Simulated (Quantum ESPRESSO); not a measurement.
## BAs: electronic free energy of the static lattice less the lowest against volume, fitted and tested on a withheld row

System: BAs, 1 B and 1 As in the cell, space group F-43m. From the study “BAs (F-43m): phonon deformation potentials, worked out”.

Method: DFT LDA, scalar-relativistic, plane waves, PseudoDojo norm-conserving pseudopotentials (Quantum ESPRESSO 7.5). Settings shared by all rows: cutoff 88 Ry, 12×12×12 k-mesh, fixed occupations, SCF threshold 1.00e-12 Ry.

Each row is one run; the cell is scaled evenly and the fractional positions agree within 0.0002.

Results; the value marked ? is withheld (times on 4 MPI ranks of Arm Neoverse V2, shared host):

```
volume (Å³/atom)  electronic free energy of the static lattice less the lowest (meV/atom)   time
          12.449                                                                    24.30  8.4 s
          12.847                                                                        ?  8.4 s
          13.244                                                                     0.00    9 s
          13.641                                                                     5.16  9.7 s
          14.038                                                                    19.71  8.9 s
```

**Question.** Fit the rows given and predict the electronic free energy of the static lattice less the lowest at volume = 12.847 Å³/atom.

**Law.** Energy against volume follows the Birch–Murnaghan form, which is a polynomial in the Eulerian strain: second order (which fixes B′ at 4), a parabola in t = (V/13.244)^(−2/3) − 1. In symbols, E = c0 + c1 t + c2 t², with electronic free energy of the static lattice less the lowest in meV/atom.

**Fit.** Least squares on 4 rows gives c0 = 0.0033265, c1 = 1.7895 and c2 = 13644.1.

```
volume (Å³/atom)          t  computed     fit  computed − fit
          12.449   0.042133     24.30  24.300           0.000
          13.244          0      0.00   0.003          -0.003
          13.641  -0.019498      5.16   5.155           0.005
          14.038  -0.038072     19.71  19.712          -0.002
```

The slope vanishes at t = -6.56e-5, so the minimum lies at V = 13.244 × (1 + t)^(−3/2) = 13.25 Å³/atom. There B = V d²E/dV² = (4/9)(1 + t)² (d²E/dt²) / V = 147 GPa.

**Prediction.** At volume = 12.847 Å³/atom, t = 0.020497, so the law predicts 5.772 meV/atom. The computed value is 5.78 meV/atom, 0.008 above the prediction. The row lies between fitted rows, so this is an interpolation.

[Host names and launcher messages were left out of these logs when they were recorded.]

[Logs are printed without paths, hosts, clocks, repeated set-up lines and the standing remarks that a program may print on its own settings, such as how far it seeks lower states.]

[Hosts, paths, dates, database ids (printed as entryN), source tags and the programs' standing remarks are cut or masked in the printed files.]
